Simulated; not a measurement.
**Te2Pd (model structure): what the settings do to the optical spectrum**

Aim: to see which settings the spectrum of Te2Pd (model structure) depends on, and what each costs. The cell was made here by substitution or stacking, whether or not such a phase is known.

Calculated with an electronic-structure code; DFT, PBE, plane-wave PAW, default files, scalar-relativistic, independent-particle optical response without local fields.

Report form: the programs' logs are mostly left out.

### 1. The structure

The cell holds 3 atoms: 2 Te and 1 Pd. Cell: a = 3.991 Å, b = 3.991 Å, c = 29.276 Å, α = 90.0°, β = 90.0°, γ = 120.0°. All Ni replaced by Pd in a single layer of NiTe2. Vacuum lies along c. The height across the vacuum is the one that the program set for its solve, not the one typed.

### 2. Relaxation

The structure was built or cut out here, so it is relaxed before any spectrum is computed.

This step: DFT, PBE, plane-wave PAW, default files, scalar-relativistic, relaxation.

input.yaml

```yaml
crystal:
  lattice:
    - [3.99130875, 0.0, 0.0]
    - [-1.99565438, 3.45657477, 0.0]
    - [0.0, 0.0, 18.6485]
  atoms:
    - { symbol: Te, position: [0.0, 0.0, 0.57340769] }
    - { symbol: Te, position: [0.66666667, 0.33333333, 0.42659231] }
    - { symbol: Pd, position: [0.33333333, 0.66666667, 0.5] }
  periodic: [true, true, false]
kpoints:
  mp_grid: { grid: [8, 8, 1] }
scf:
  occupations: { method: fermi_dirac, width: 0.05 }
hamiltonian:
  xc: pbe
  pseudopotentials: { kind: paw }
output:
  forces: true
  stress: true
relax:
  f_tol: 0.02
  max_steps: 50
  cell: {}
```

Command:

```console
$ dft run input.yaml --threads 4 --pin off --max-ram 8192MiB --backend cpu --events-out ev --progress --plain --runs-dir out
```

Run time: 14 s. Hardware: 4 threads of Intel Xeon Platinum 8259CL at 2.50GHz (Skylake/Cascade Lake), shared host; peak memory 0.81 GiB.

With the open boundary the program solves in a cell lengthened to 29.3 Å along the normal; volumes below are of that cell.

The steps of the relaxation:

```csv
step,energy less that of the first step (eV),largest force component (eV/Å),volume (Å³)
1,0.0000,0.2756,403.90
2,0.0313,0.5521,408.60
3,-0.0120,0.0357,408.73
4,-0.0125,0.0095,410.24
5*,-0.0127,0.0096,410.24
```

Relaxation steps marked * repeat the geometry before them on a plane-wave basis chosen anew for their cell, so energy and pressure can jump there. Relaxation step 2 was tried and not accepted.

The run keeps the 12 symmetry operations that it works with, so distortions that break them were not tested.

```csv
cell as run,before,after,change
a (Å),3.991,4.023,+0.8 %
b (Å),3.991,4.023,+0.8 %
```

The atoms that moved most (Å, along periodic axes as changes of fractional coordinates times the final cell, across vacuum about the mean position):

```
atom     dx     dy      dz  length
 Te2  0.000  0.000  -0.015   0.015
 Te1  0.000  0.000   0.015   0.015
```

The relaxed structure:

```xyz
3
Lattice="4.0225 0.0000 0.0000 -2.0113 3.4836 0.0000 0.0000 0.0000 29.2758" Properties=species:S:1:pos:R:3
Te    0.0000    0.0000   10.7081
Te    2.0113    1.1612    7.9404
Pd    0.0000    2.3224    9.3243
```

The relaxation ends with a largest force component of 0.0096 eV/Å.

### 3. Spectrum

The spectrum is a sum over vertical transitions between filled and empty bands at the fixed density, so many empty bands are needed.

This step: DFT, PBE, plane-wave PAW, default files, scalar-relativistic, independent-particle optical response without local fields.

input.yaml

```yaml
crystal:
  lattice:
    - [4.0225367928, 2.9e-09, 0.0]
    - [-2.0112683989, 3.4836190488, 0.0]
    - [0.0, 0.0, 17.77]
  atoms:
    - { symbol: Te, position: [0.0, 0.0, 0.5778781321] }
    - { symbol: Te, position: [0.6666666667, 0.3333333333, 0.4221218679] }
    - { symbol: Pd, position: [0.3333333333, 0.6666666667, 0.5] }
kpoints:
  mp_grid: { grid: [8, 8, 1] }
scf:
  occupations: { method: gaussian, width: 0.02 }
hamiltonian:
  xc: pbe
  pseudopotentials: { kind: paw }
output:
  optics:
    e_range: [0, 10]
    de: 0.05
    sigma: 0.1
    nscf_kmesh: { grid: [15, 15, 1] }
    bands: { spectra_wanted_up_to: 10 }
```

Wall time 28 s (4 threads); peak memory 1.3 GiB; 1.7 min of CPU time.

This step gave:

| Quantity | Value |
| --- | --- |
| static polarisability along x | 22.61 Å |
| onset (0.5 % absorbance, or the direct gap if higher) | 0.5666 eV |
| strongest absorbance peak | 1.031 eV |
| peak absorbance | 18.15 % |
| least direct gap on the mesh | 0.5666 eV |
| bands summed | 55 |
| spectra valid up to | 14.47 eV |
| program's estimate of the k-sum error in Im epsilon | 0.06 % |
| electrons in the f-sum | 19.53 |

The absorbance of the free sheet, E ∥ x or y has structure finer than the step of the table below, so its rows give means over 0.25 eV, whole bins alone (the curve runs from 0 to 10 eV). Peaks (eV: height): 1.050: 18.1, 2.250: 11.7, 3.000: 12.4, 5.650: 15.0, 6.150: 12.6, 8.750: 9.79, 9.800: 11.8.

Absorbance of the free sheet, E ∥ x or y against photon energy; means over each step:

photon energy (eV), absorbance of the free sheet, E ∥ x or y (%) and a bar:
```
     0.25        0.0 
     0.50        2.8 #####
     0.75       11.0 ###################
     1.00       17.0 ##############################
     1.25       14.0 #########################
     1.50       11.6 ####################
     1.75       11.3 ####################
     2.00        9.4 #################
     2.25       11.1 ####################
     2.50       10.2 ##################
     2.75        8.2 ###############
     3.00       11.3 ####################
     3.25        4.8 #########
     3.50        2.7 #####
     3.75        3.1 ######
     4.00        5.1 #########
     4.25        5.6 ##########
     4.50        2.2 ####
     4.75        3.9 #######
     5.00        6.4 ###########
     5.25       11.2 ####################
     5.50       13.5 ########################
     5.75       13.0 #######################
     6.00       11.0 ####################
     6.25       11.3 ####################
     6.50        9.3 ################
     6.75        8.9 ################
     7.00        9.4 #################
     7.25        7.7 ##############
     7.50        6.7 ############
     7.75        6.6 ############
     8.00        6.0 ###########
     8.25        6.3 ###########
     8.50        7.9 ##############
     8.75        9.4 #################
     9.00        8.0 ##############
     9.25        7.8 ##############
     9.50       10.2 ##################
     9.75       11.5 ####################
```

### 4. Settings drawn wide

A run with unusual but legal settings.

Edit input.yaml of step 3 so:

```diff
@@ -10,5 +10,6 @@
 kpoints:
-  mp_grid: { grid: [8, 8, 1] }
+  mp_grid: { grid: [5, 5, 1] }
 scf:
-  occupations: { method: gaussian, width: 0.02 }
+  occupations: { method: tetrahedron_uncorrected }
+  n_extra_bands: 8
 hamiltonian:
```

It took 27 s on 4 threads; peak memory 1.2 GiB; 1.7 min of CPU time.

The run finished with changed settings (kpoints.mp_grid.grid = [5, 5, 1], scf.occupations.method = "tetrahedron_uncorrected" and scf.n_extra_bands = 8); it serves as a test.

The static polarisability goes from 22.6 to 23.4 Å, the least direct gap goes from 0.567 to 0.547 eV, the onset goes from 0.567 to 0.547 eV and the strongest peak goes from 1.03 to 1.02 eV, at about the same cost.

The absorbance of the free sheet has structure finer than the step of the table below, so its rows give means over 0.5 eV, whole bins alone (the curve runs from 0 to 10 eV). Peaks (eV: height): sound run 1.05: 18.1, 2.25: 11.7, 3.00: 12.4, 5.65: 15.0, 6.15: 12.6, 8.75: 9.79, 9.80: 11.8; this run 1.00: 18.0, 2.25: 11.8, 3.00: 12.4, 5.65: 14.9, 6.15: 12.6, 8.75: 9.90, 9.80: 11.6.

The runs together. Table of absorbance of the free sheet by photon energy; means over each step:

```
photon energy (eV)  sound run (%)  this run (%)
               0.5           3.79          4.18
               1.0           15.4          15.4
               1.5           12.0          12.0
               2.0           9.93          9.92
               2.5           9.90          9.92
               3.0           9.43          9.35
               3.5           2.82          2.74
               4.0           5.19          4.97
               4.5           2.91          3.04
               5.0           6.91          6.85
               5.5           13.4          13.4
               6.0           11.5          11.5
               6.5           9.45          9.45
               7.0           9.09          9.11
               7.5           6.84          6.87
               8.0           6.16          6.10
               8.5           7.88          7.75
               9.0           8.17          8.12
               9.5           10.0          9.91
```

### 5. What came out

| Quantity | Value |
| --- | --- |
| static polarisability along x | 22.6 Å |
| onset (0.5 % absorbance, or the direct gap if higher) | 0.567 eV |
| strongest absorbance peak | 1.03 eV |
| peak absorbance | 18.1 % |

**Reading.** Lines 0.1 eV wide carry a tail of absorption under the direct gap, past the threshold already at 0.45 eV. Excitons and phonon-assisted transitions are missing, and so are local fields; PBE gaps are as a rule too small, which pulls the onset down and the polarisability up. In the base run ε includes the program's bounded estimate of what the bands above those summed add. Spin-orbit coupling is left out although heavy atoms are present. In the base run the cell is 17.8 Å high, and the in-plane polarisability is (ε − 1) times that height over 4π; a run in another cell uses its own height.

[Logs are printed without paths, hosts, clocks, repeated set-up lines and the standing remarks that a program may print on its own settings, such as how far it seeks lower states.]

[Hosts, paths, dates, database ids (printed as entryN), source tags and the programs' standing remarks are cut or masked in the printed files.]
